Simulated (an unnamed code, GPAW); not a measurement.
## Optical response of a layer of HgIBr (model structure)

Aim: how much light one layer of HgIBr (model structure) absorbs, and at which energies. The cell was made here by substitution or stacking, whether or not such a phase is known. The cell is first relaxed with the unnamed code.

Method: DFT, PBE, plane-wave PAW (GPAW data sets), scalar-relativistic, RPA, optical limit, in GPAW 26.7.0.

### Step 1. The starting structure

The cell holds 3 atoms: 1 Hg, 1 I and 1 Br. Its edges and angles: a = 4.063 Å, b = 4.063 Å, c = 30.143 Å, α = 90.0°, β = 90.0°, γ = 60.0°. All Cd replaced by Hg in a single layer of CdIBr. Vacuum lies along c. The height across the vacuum is the one that the program set for its solve, not the one typed.

### Step 2. Relaxation

The structure was built or cut out here, so it is relaxed before any spectrum is computed.

This step: DFT, PBE, plane-wave PAW, default files, scalar-relativistic, relaxation (unnamed code).

Input file input.yaml:

```yaml
crystal:
  lattice:
    - [4.0632529892, 2.9e-09, 0.0]
    - [2.0316264921, 3.5188803121, 0.0]
    - [0.0, 0.0, 19.25888555]
  atoms:
    - { symbol: Hg, position: [0.6666666667, 0.6666666667, 0.49405266] }
    - { symbol: I, position: [0.3333333333, 0.3333333333, 0.58233993] }
    - { symbol: Br, position: [0.0, 0.0, 0.41766007] }
  periodic: [true, true, false]
kpoints:
  mp_grid: { grid: [6, 6, 1] }
scf:
  occupations: { method: fermi_dirac, width: 0.05 }
hamiltonian:
  xc: pbe
output:
  forces: true
  stress: true
relax:
  f_tol: 0.02
  max_steps: 50
  cell: {}
```

Started as:

```console
$ dft run input.yaml --threads 1 --pin off --max-ram 4096MiB --backend cpu --events-out ev --progress --plain --runs-dir out
```

Numbers of over 12 decimals in the logs are rounded to 6 here.

The log of the run:

```text
Warning: crystal.periodic: the lattice vector that does not repeat stood 0.000° off the slab's normal, 19.259 Å along it as the deck builds it. The run solves the slab on a vector along the normal, 30.143 Å long, with every atom where it was (on the deck's vector they left 16.09 Å outside them, and the widest stretch free of ions among them is 1.70 Å). A fractional position that the run reports is one of the run's ce [...]
crystal.periodic: the lattice vector that does not repeat stood 0.000° off the slab's normal, 19.259 Å along it as the deck builds it. The run solves the slab on a vector along the normal, 30.143 Å long, with every atom where it was (on the deck's vector they left 16.09 Å outside them, and the widest stretch free of ions among them is 1.70 Å). A fractional position that the run reports is one of the run's cell, which [...]
Engine: dft, aarch64-unknown-linux-gnu
Pseudopotentials: kind: paw
Pseudopotential: Hg, paw, valence charge 20, recommended cutoff 420 eV (normal), Hg.paw
Pseudopotential: I, paw, valence charge 17, recommended cutoff 420 eV (normal), I.paw
Pseudopotential: Br, paw, valence charge 7, recommended cutoff 420 eV (normal), Br.paw
Functional definition: PBE
  parameter kappa = 0.804
  parameter beta = 0.066725
  exchange = pbe_x(kappa = kappa, mu = beta*pi^2/3)
  correlation = pbe_c(beta = beta)
Crystal: 3 atoms, lattice volume = 430.989 Å³
Basis set: ecut = 420 eV, 8381 PW (Γ), exchange–correlation on 60×60×432 points (8 copies of the dense FFT grid, shifted against one another)
Bands: 27, of which v1, the nominal top of the filled ones, is band 22 counted from 1 (21 counted from 0)
Symmetry: 6 space group operations
Space group: P3m1 (ITA 156), of the structure as read, at distance tolerance 7.6e-5 Å
k-points: 7 of 36 (time reversal used)
Non-local potential: Hg, projectors of the file, l = 0: 3, l = 1: 2, l = 2: 2, l = 3: 1
Non-local potential: I, projectors of the file, l = 0: 2, l = 1: 2, l = 2: 2, l = 3: 2
Non-local potential: Br, projectors of the file, l = 0: 2, l = 1: 2, l = 2: 2
PAW form: soft (Blöchl's): semilocal exchange-correlation on the pseudo side does not see the compensation charge
PAW one-centre angular grid: Hg, 590 points (default); XC on 64 Gauss nodes
PAW one-centre angular grid: I, 590 points (default); XC on 64 Gauss nodes
PAW one-centre angular grid: Br, 110 points (default); XC on 64 Gauss nodes
Initial density: superposition of atomic densities (neutral atoms: chi_scale 0, normalization atom), corrected by the library's trained network
Initial wavefunctions: pseudopotential atomic-orbital guess
Functional: x = pbe(κ = 0.804, μ = 0.219515), c = pbe(β = 0.066725)
SCF iter   1: F=—  HF=-24110.266820 eV  |F-HF|=—  |Δ(HF+E_count)|=         —  Δρ=7.79e-4  dr2=1.91e-2  ethr=1.77e-3  ⟨swp⟩=20.9  Hψ=1609  notcnv=0
preconditioner: auto → Resta (q_TF=auto, 1.865 Å⁻¹)  ε∞=1.7  [insulator: Δε(μ)=1.760 eV  Ē_g=10.940 eV  σ=0.050 eV  W_gap=1.00  n_scr=46 (ndim 8)  ℏωp=9.1 eV  f_vac=0.771  D(μ)=0.00/eV (n_scr^D=0)  ε∞_Penn≈1.7  vacuum switching on, ρ_ref=8.7e-3 e/Å³]
SCF iter   2: F=—  HF=-24110.272143 eV  |F-HF|=—  |Δ(HF+E_count)|=   5.32e-3  Δρ=7.61e-4  dr2=2.43e-2  ethr=4.33e-5  ⟨swp⟩=4.1  Hψ=587  notcnv=0  defer=3
SCF iter   3: F=—  HF=-24110.268780 eV  |F-HF|=—  |Δ(HF+E_count)|=   3.36e-3  Δρ=2.24e-4  dr2=1.83e-4  ethr=4.33e-5  ⟨swp⟩=2.9  Hψ=252  notcnv=0  defer=3
SCF iter   4: F=—  HF=-24110.269016 eV  |F-HF|=—  |Δ(HF+E_count)|=   2.35e-4  Δρ=1.06e-4  dr2=5.22e-5  ethr=4.17e-7  ⟨swp⟩=3.6  Hψ=438  notcnv=0  defer=3
SCF iter   5: F=—  HF=-24110.269144 eV  |F-HF|=—  |Δ(HF+E_count)|=   1.28e-4  Δρ=3.13e-5  dr2=3.07e-6  ethr=1.19e-7  ⟨swp⟩=2.7  Hψ=327  notcnv=0  defer=3
SCF iter   6: F=—  HF=-24110.269151 eV  |F-HF|=—  |Δ(HF+E_count)|=   6.75e-6  Δρ=8.57e-6  dr2=4.55e-7  ethr=6.98e-9  ⟨swp⟩=3.0  Hψ=393  notcnv=0  defer=3
SCF iter   7: F=-24110.269151 eV  HF=-24110.269151 eV  |F-HF|=4.89e-8  |Δ(HF+E_count)|=   2.74e-7  Δρ=2.63e-6  dr2=2.53e-8  ethr=2.27e-10  ⟨swp⟩=7.0  Hψ=899  notcnv=0
SCF 1 converged in 7 iterations: F = -24110.269151 eV  dr2 = 2.53e-8
  greatest PAW one-centre occupation: 1.000 electrons in one spin orbital (limit 2), on the Hg atom at site 0 (counted from 0), in its partial waves of l = 0
relax step   1: F+E_penalty+E_count = -24110.26915087 eV  Δ(F+E_penalty+E_count) = +0.000e0 eV  max|allowed force component| = 9.790e-1 eV/Å  Δτ_max = 0.0000 Å  P = +4.215 N/m  Ω = 430.989 Å³  fix = [c, alpha, beta]  reactions: c +0.000 N/m  (7 SCF iters, dr2 threshold 1.00e-7 eV, accepted)
Crystal: 3 atoms, lattice volume = 442.492 Å³
Basis set: ecut = 420 eV, 8585 PW (Γ), exchange–correlation on 60×60×432 points (8 copies of the dense FFT grid, shifted against one another)
Initial density: handed on by an earlier stage of this run
Initial wavefunctions: those handed on with the density
iter 1 solved again at ethr=5.37e-5 eV; its pass at ethr=3.10e-3 eV (dr2=2.36e-2 eV) is discarded
SCF iter   1: F=—  HF=-24110.452378 eV  |F-HF|=—  |Δ(HF+E_count)|=         —  Δρ=2.25e-3  dr2=2.31e-2  ethr=5.37e-5  ⟨swp⟩=2.7  Hψ=1391  notcnv=0
preconditioner: auto → Resta (q_TF=auto, 1.857 Å⁻¹)  ε∞=1.7  [insulator: Δε(μ)=1.292 eV  Ē_g=10.516 eV  σ=0.050 eV  W_gap=1.00  n_scr=46 (ndim 8)  ℏωp=9.0 eV  f_vac=0.759  D(μ)=0.00/eV (n_scr^D=0)  ε∞_Penn≈1.7  vacuum switching on, ρ_ref=8.0e-3 e/Å³]
SCF iter   2: F=—  HF=-24110.449222 eV  |F-HF|=—  |Δ(HF+E_count)|=   3.16e-3  Δρ=1.18e-3  dr2=1.13e-2  ethr=5.25e-5  ⟨swp⟩=2.9  Hψ=269  notcnv=0
SCF iter   3: F=—  HF=-24110.449829 eV  |F-HF|=—  |Δ(HF+E_count)|=   6.07e-4  Δρ=7.42e-4  dr2=1.28e-2  ethr=2.57e-5  ⟨swp⟩=3.0  Hψ=323  notcnv=0
SCF iter   4: F=—  HF=-24110.448401 eV  |F-HF|=—  |Δ(HF+E_count)|=   1.43e-3  Δρ=2.45e-4  dr2=2.52e-4  ethr=2.57e-5  ⟨swp⟩=2.3  Hψ=250  notcnv=0
SCF iter   5: F=—  HF=-24110.448498 eV  |F-HF|=—  |Δ(HF+E_count)|=   9.69e-5  Δρ=8.16e-5  dr2=3.60e-5  ethr=5.72e-7  ⟨swp⟩=3.6  Hψ=400  notcnv=0
SCF iter   6: F=—  HF=-24110.448505 eV  |F-HF|=—  |Δ(HF+E_count)|=   7.29e-6  Δρ=2.74e-5  dr2=3.22e-6  ethr=8.17e-8  ⟨swp⟩=2.9  Hψ=293  notcnv=0
SCF iter   7: F=—  HF=-24110.448507 eV  |F-HF|=—  |Δ(HF+E_count)|=   2.15e-6  Δρ=8.86e-6  dr2=5.01e-7  ethr=7.32e-9  ⟨swp⟩=3.6  Hψ=398  notcnv=0
SCF iter   8: F=-24110.448508 eV  HF=-24110.448508 eV  |F-HF|=3.61e-8  |Δ(HF+E_count)|=   1.95e-7  Δρ=2.71e-6  dr2=2.20e-8  ethr=6.82e-10  ⟨swp⟩=6.4  Hψ=771  notcnv=0
SCF 2 converged in 8 iterations: F = -24110.448508 eV  dr2 = 2.20e-8
relax step   2: F+E_penalty+E_count = -24110.44850763 eV  Δ(F+E_penalty+E_count) = -1.794e-1 eV  max|allowed force component| = 2.393e-1 eV/Å  Δτ_max = 0.1947 Å  P = +0.777 N/m  Ω = 442.492 Å³  energy of the carried Pulay correction = -4.100e-4 eV  fix = [c, alpha, beta]  reactions: c +0.000 N/m  (8 SCF iters, dr2 threshold 3.00e-7 eV, accepted)
Crystal: 3 atoms, lattice volume = 444.746 Å³
Basis set: ecut = 420 eV, 8621 PW (Γ), exchange–correlation on 60×60×432 points (8 copies of the dense FFT grid, shifted against one another)
iter 1 solved again at ethr=3.50e-6 eV; its pass at ethr=3.10e-3 eV (dr2=1.54e-3 eV) is discarded
SCF iter   1: F=—  HF=-24110.465449 eV  |F-HF|=—  |Δ(HF+E_count)|=         —  Δρ=6.09e-4  dr2=1.91e-3  ethr=3.50e-6  ⟨swp⟩=3.6  Hψ=1293  notcnv=0
preconditioner: auto → Resta (q_TF=auto, 1.855 Å⁻¹)  ε∞=1.7  [insulator: Δε(μ)=1.423 eV  Ē_g=10.589 eV  σ=0.050 eV  W_gap=1.00  n_scr=46 (ndim 8)  ℏωp=9.0 eV  f_vac=0.763  D(μ)=0.00/eV (n_scr^D=0)  ε∞_Penn≈1.7  vacuum switching on, ρ_ref=8.1e-3 e/Å³]
SCF iter   2: F=—  HF=-24110.465065 eV  |F-HF|=—  |Δ(HF+E_count)|=   3.85e-4  Δρ=3.00e-4  dr2=5.35e-4  ethr=3.50e-6  ⟨swp⟩=2.7  Hψ=305  notcnv=0
SCF iter   3: F=—  HF=-24110.465065 eV  |F-HF|=—  |Δ(HF+E_count)|=   3.02e-7  Δρ=1.64e-4  dr2=6.31e-4  ethr=1.22e-6  ⟨swp⟩=2.6  Hψ=273  notcnv=0
SCF iter   4: F=—  HF=-24110.464992 eV  |F-HF|=—  |Δ(HF+E_count)|=   7.26e-5  Δρ=6.88e-5  dr2=4.12e-5  ethr=1.22e-6  ⟨swp⟩=2.1  Hψ=230  notcnv=0
SCF iter   5: F=—  HF=-24110.465106 eV  |F-HF|=—  |Δ(HF+E_count)|=   1.13e-4  Δρ=2.18e-5  dr2=1.69e-6  ethr=9.37e-8  ⟨swp⟩=3.0  Hψ=291  notcnv=0
SCF iter   6: F=-24110.465107 eV  HF=-24110.465107 eV  |F-HF|=2.51e-8  |Δ(HF+E_count)|=   1.28e-6  Δρ=8.68e-6  dr2=2.75e-7  ethr=6.82e-10  ⟨swp⟩=7.7  Hψ=911  notcnv=0
SCF 3 converged in 6 iterations: F = -24110.465107 eV  dr2 = 2.75e-7
relax step   3: F+E_penalty+E_count = -24110.46510708 eV  Δ(F+E_penalty+E_count) = -1.660e-2 eV  max|allowed force component| = 4.240e-2 eV/Å  Δτ_max = 0.0486 Å  P = +1.085 N/m  Ω = 444.746 Å³  energy of the carried Pulay correction = -4.891e-4 eV  fix = [c, alpha, beta]  reactions: c +0.000 N/m  (6 SCF iters, dr2 threshold 3.00e-7 eV, accepted)
[...]
relax step   4: F+E_penalty+E_count = -24110.49117454 eV  Δ(F+E_penalty+E_count) = -2.607e-2 eV  max|allowed force component| = 3.336e-2 eV/Å  Δτ_max = 0.0492 Å  P = +0.636 N/m  Ω = 459.580 Å³  energy of the carried Pulay correction = -9.995e-4 eV  fix = [c, alpha, beta]  reactions: c +0.000 N/m  (7 SCF iters, dr2 threshold 3.00e-7 eV, accepted)
[...]
relax step   5: F+E_penalty+E_count = -24110.50044798 eV  Δ(F+E_penalty+E_count) = -9.273e-3 eV  max|allowed force component| = 1.438e-2 eV/Å  Δτ_max = 0.0288 Å  P = +0.073 N/m  Ω = 474.579 Å³  energy of the carried Pulay correction = -1.499e-3 eV  fix = [c, alpha, beta]  reactions: c +0.000 N/m  (7 SCF iters, dr2 threshold 3.00e-7 eV, accepted)
[...]
relax step   6: F+E_penalty+E_count = -24110.50052744 eV  Δ(F+E_penalty+E_count) = -7.946e-5 eV  max|allowed force component| = 4.076e-3 eV/Å  Δτ_max = 0.0025 Å  P = +0.004 N/m  Ω = 476.170 Å³  energy of the carried Pulay correction = -1.551e-3 eV  fix = [c, alpha, beta]  reactions: c +0.000 N/m  (8 SCF iters, dr2 threshold 7.69e-9 eV, accepted)
Initial wavefunctions: pseudopotential atomic-orbital guess (no wavefunctions were taken with the density)
iter 1 solved again at ethr=8.71e-7 eV; its pass at ethr=3.10e-3 eV (dr2=3.83e-4 eV) is discarded
SCF iter   1: F=—  HF=-24110.478132 eV  |F-HF|=—  |Δ(HF+E_count)|=         —  Δρ=4.10e-4  dr2=3.03e-5  ethr=8.71e-7  ⟨swp⟩=5.3  Hψ=2189  notcnv=0
preconditioner: auto → Resta (q_TF=auto, 1.834 Å⁻¹)  ε∞=1.7  [insulator: Δε(μ)=1.649 eV  Ē_g=10.466 eV  σ=0.050 eV  W_gap=1.00  n_scr=58 (ndim 8)  ℏωp=8.7 eV  f_vac=0.769  D(μ)=0.00/eV (n_scr^D=0)  ε∞_Penn≈1.7  vacuum switching on, ρ_ref=7.9e-3 e/Å³]
SCF iter   2: F=—  HF=-24110.493603 eV  |F-HF|=—  |Δ(HF+E_count)|=   1.55e-2  Δρ=2.05e-4  dr2=8.96e-6  ethr=6.89e-8  ⟨swp⟩=3.3  Hψ=389  notcnv=0
SCF iter   3: F=—  HF=-24110.499669 eV  |F-HF|=—  |Δ(HF+E_count)|=   6.07e-3  Δρ=9.05e-5  dr2=6.56e-6  ethr=2.04e-8  ⟨swp⟩=3.6  Hψ=392  notcnv=0
SCF iter   4: F=—  HF=-24110.501354 eV  |F-HF|=—  |Δ(HF+E_count)|=   1.69e-3  Δρ=3.67e-5  dr2=4.52e-6  ethr=1.49e-8  ⟨swp⟩=2.3  Hψ=294  notcnv=0
SCF iter   5: F=—  HF=-24110.501683 eV  |F-HF|=—  |Δ(HF+E_count)|=   3.29e-4  Δρ=1.40e-5  dr2=2.62e-7  ethr=1.03e-8  ⟨swp⟩=2.3  Hψ=237  notcnv=0
SCF iter   6: F=—  HF=-24110.501613 eV  |F-HF|=—  |Δ(HF+E_count)|=   7.05e-5  Δρ=3.62e-6  dr2=1.66e-8  ethr=5.96e-10  ⟨swp⟩=3.3  Hψ=345  notcnv=0
SCF iter   7: F=—  HF=-24110.501623 eV  |F-HF|=—  |Δ(HF+E_count)|=   1.03e-5  Δρ=7.92e-7  dr2=1.53e-9  ethr=3.77e-11  ⟨swp⟩=3.0  Hψ=330  notcnv=0
SCF iter   8: F=—  HF=-24110.501623 eV  |F-HF|=—  |Δ(HF+E_count)|=   5.19e-7  Δρ=1.72e-7  dr2=1.15e-10  ethr=3.47e-12  ⟨swp⟩=3.0  Hψ=345  notcnv=0
SCF iter   9: F=—  HF=-24110.501623 eV  |F-HF|=—  |Δ(HF+E_count)|=   3.47e-8  Δρ=5.35e-8  dr2=2.03e-11  ethr=1.00e-12  ⟨swp⟩=2.3  Hψ=276  notcnv=0
SCF iter  10: F=-24110.501623 eV  HF=-24110.501623 eV  |F-HF|=1.37e-9  |Δ(HF+E_count)|=  5.68e-10  Δρ=4.24e-8  dr2=9.01e-12  ethr=1.00e-12  ⟨swp⟩=9.0  Hψ=1082  notcnv=0
SCF 7 converged in 10 iterations: F = -24110.501623 eV  dr2 = 9.01e-12
relax step   7: F+E_penalty+E_count = -24110.50162346 eV  Δ(F+E_penalty+E_count) = -1.096e-3 eV  max|allowed force component| = 3.903e-3 eV/Å  Δτ_max = 0.0000 Å  P = -0.003 N/m  Ω = 476.170 Å³  fix = [c, alpha, beta]  reactions: c -0.000 N/m  stress off target by 2.69e-3 N/m on what of the cell is left free  SCF on the basis re-selected at this cell (its energy is not comparable with the rows above)  (10 SCF iters)
basis re-selected at this cell: Δ(F+E_penalty+E_count) = -1.096e-3 eV, ΔP = -0.007 N/m vs the last step (what re-selecting the basis moved, of the pressure what is left beyond the Pulay correction that the steps carried, after the strain that the cell walked since its last selection, with what the two solves' SCF thresholds leave and, on support functions, any second-order correction that the steps lacked; it is no m [...]
SCF converged after 10 iterations
Free energy (F): -24110.501623 eV
Harris-Foulkes:  -24110.501623 eV  (|F-HF|=1.37e-9)
Internal energy: -24110.501623 eV  (E = F + TS)
E sigma→0 (E₀):  -24110.501623 eV
Entropy (-TS):   -0.000000 eV (-0.000 meV/atom)
Fermi energy:    -5.593703 eV
--- Per-component energies (eV) ---
  E_band       = -1447.754927
  E_kinetic    = 922.285695
  E_local      = -72603.739207  (includes V_loc(G=0)·N_el)
  E_nonlocal   = 53.546842
  E_hartree    = 35769.480212
  E_xc         = -610.150296
  E_vxc        = -490.696620  (∫ρ·V_xc dr)
  E_paw        = -17007.144431  (= ΣΔE_a)
  E_vpaw       = -868.113136  (= ΣTr[D̂ρ^β])
  E_aug_tail   = 0.000943  (compensation charges beyond the density's cutoff)
  E_ewald      = 29365.218618
  E_smearing   = -0.000000  (= −TS)
  E_closure    = -0.000000  (closes the sum)
  Σ components = -24110.501623   (vs F -24110.501623, Δ=0.00e0)
--- Forces (eV/Å), atoms counted from 1 ---
  atom   1  Hg    -0.00000000    -0.00000000    -0.00390266
  atom   2  I     -0.00000000    -0.00000000     0.00094505
  atom   3  Br     0.00000000     0.00000000     0.00295719
  max |Σ_I F_I| component: 4.14e-7 eV/Å
--- 2D stress c σ (N/m, compression-positive) ---
       -0.002693       0.000000       0.000000
        0.000000      -0.002693      -0.000000
        0.000000      -0.000000      -0.000000
  P = ½ c Tr σ = -0.0027 N/m
--- Relaxed structure (6 steps of the walk, 6 accepted, 1 SCFs on fresh bases) ---
  F+E_penalty+E_count = -24110.50162346 eV   max|allowed force component| = 3.903e-3 eV/Å   (the final SCF, on the basis selected at the relaxed cell)
  cell:  # Å, volume = 476.1703 Å³
    - [4.270924, 3.0412551538980485e-9, 0]
    - [2.135462, 3.698729, 0]
    - [0, 0, 30.143101]
  atoms:
    - { symbol: Hg, position: [0.666667, 0.666667, 0.315736] }
    - { symbol: I, position: [0.333333, 0.333333, 0.374243] }
    - { symbol: Br, position: [-1.857304987638397e-18, 0, 0.264594] }
```

Run time: 49 s. Hardware: 1 thread of Arm Neoverse V1, shared host; peak memory 0.55 GiB.

With the open boundary the program solves in a cell lengthened to 30.1 Å along the normal; volumes below are of that cell.

Step by step:

```tsv
step	energy less that of the first step (eV)	largest force component (eV/Å)	volume (Å³)
1	0.0000	0.9790	430.99
2	-0.1794	0.2393	442.49
3	-0.1960	0.0424	444.75
4	-0.2220	0.0334	459.58
5	-0.2313	0.0144	474.58
6	-0.2314	0.0041	476.17
7*	-0.2325	0.0039	476.17
```

Relaxation steps marked * repeat the geometry before them on a plane-wave basis chosen anew for their cell, so energy and pressure can jump there.

The run keeps the 6 symmetry operations that it works with, so distortions that break them were not tested.

```tsv
cell as run	before	after	change
a (Å)	4.063	4.271	+5.1 %
b (Å)	4.063	4.271	+5.1 %
```

The atoms that moved most (Å, along periodic axes as changes of fractional coordinates times the final cell, across vacuum about the mean position):

```tsv
atom	dx	dy	dz	length
Br3	0.000	0.000	-0.068	0.068
I2	0.000	0.000	0.066	0.066
```

Final coordinates:

```xyz
3
Lattice="4.2709 0.0000 0.0000 2.1355 3.6987 0.0000 0.0000 0.0000 30.1431" Properties=species:S:1:pos:R:3
Hg    4.2709    2.4658    9.5173
I     2.1355    1.2329   11.2808
Br    0.0000    0.0000    7.9757
```

The relaxation ends with a largest force component of 0.0039 eV/Å.

(Continued in part 2 of 2.)

[Machine, clock and banner lines and Python warnings are left out of the logs.]

[Logs are printed without paths, hosts, clocks, repeated set-up lines and the standing remarks that a program may print on its own settings, such as how far it seeks lower states.]

[Hosts, paths, dates, database ids (printed as entryN), source tags and the programs' standing remarks are cut or masked in the printed files.]
